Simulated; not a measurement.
Computed results, one entry a study.

## KBr (Fm-3m): from the cell to its phonons

The structure is cubic, space group Fm-3m (No. 225). Conventional cell: a = 6.706 Å, b = 6.706 Å, c = 6.706 Å, α = 90.00°, β = 90.00°, γ = 90.00°. Nearest to K lie 6 Br at 3.35 Å. Nearest to Br lie 6 K at 3.35 Å. Farther neighbours and most contacts between anions are not listed.

- method: DFT PBE, scalar-relativistic, plane waves, PAW; PAW set soft_1
- program: unnamed code
- settings of one run: cutoff 420 eV, 8×8×8 k-mesh, 4×4×4 q-mesh, fixed occupations, PAW set soft 1
- cost: 3 runs, 2 min in all on 4 threads of Arm Neoverse V1, shared host (the runs of this entry)
- notes: With the macroscopic field of the longitudinal modes the top of the zone-centre spectrum lies at 151 cm⁻¹, against 100 cm⁻¹ without it. These are harmonic frequencies at zero temperature: anharmonic shifts, linewidths and thermal expansion are left out.
- space group (within 0.01 Å): Fm-3m
- volume per atom: 37.7 Å³
- gap on the k-mesh: 4.31 eV
- highest optical mode at the zone centre (no LO-TO term): 100 cm⁻¹
- top of the zone-centre spectrum with the field: 151 cm⁻¹
- lowest optical zone-centre mode: 100 cm⁻¹
- mean high-frequency dielectric constant: 2.50
- mean static dielectric constant: 5.69
- largest Born charge (third of the trace): 1.14 e
- lowest mode on the q mesh (acoustic modes at Γ apart): 30.6 cm⁻¹
- highest frequency on the path or at a solved wavevector: 151 cm⁻¹
- zero-point energy per atom: 15.3 meV
- heat capacity at 300 K: 24.6 J/(mol atoms K)
- vibrational entropy at 300 K: 50.0 J/(mol atoms K)
- Debye temperature (second moment): 162 K
- imaginary modes on the 4×4×4 q mesh: none

The structure is a minimum as far as tested: no mode is imaginary at the 8 irreducible wavevectors of the 4×4×4 mesh, and the softest away from the acoustic zeros lies at 31 cm⁻¹. Without the field, the optical modes at Γ form one degenerate level at 100 cm⁻¹.

[Hosts, paths, dates, database ids (printed as entryN), source tags and the programs' standing remarks are cut or masked in the printed files.]
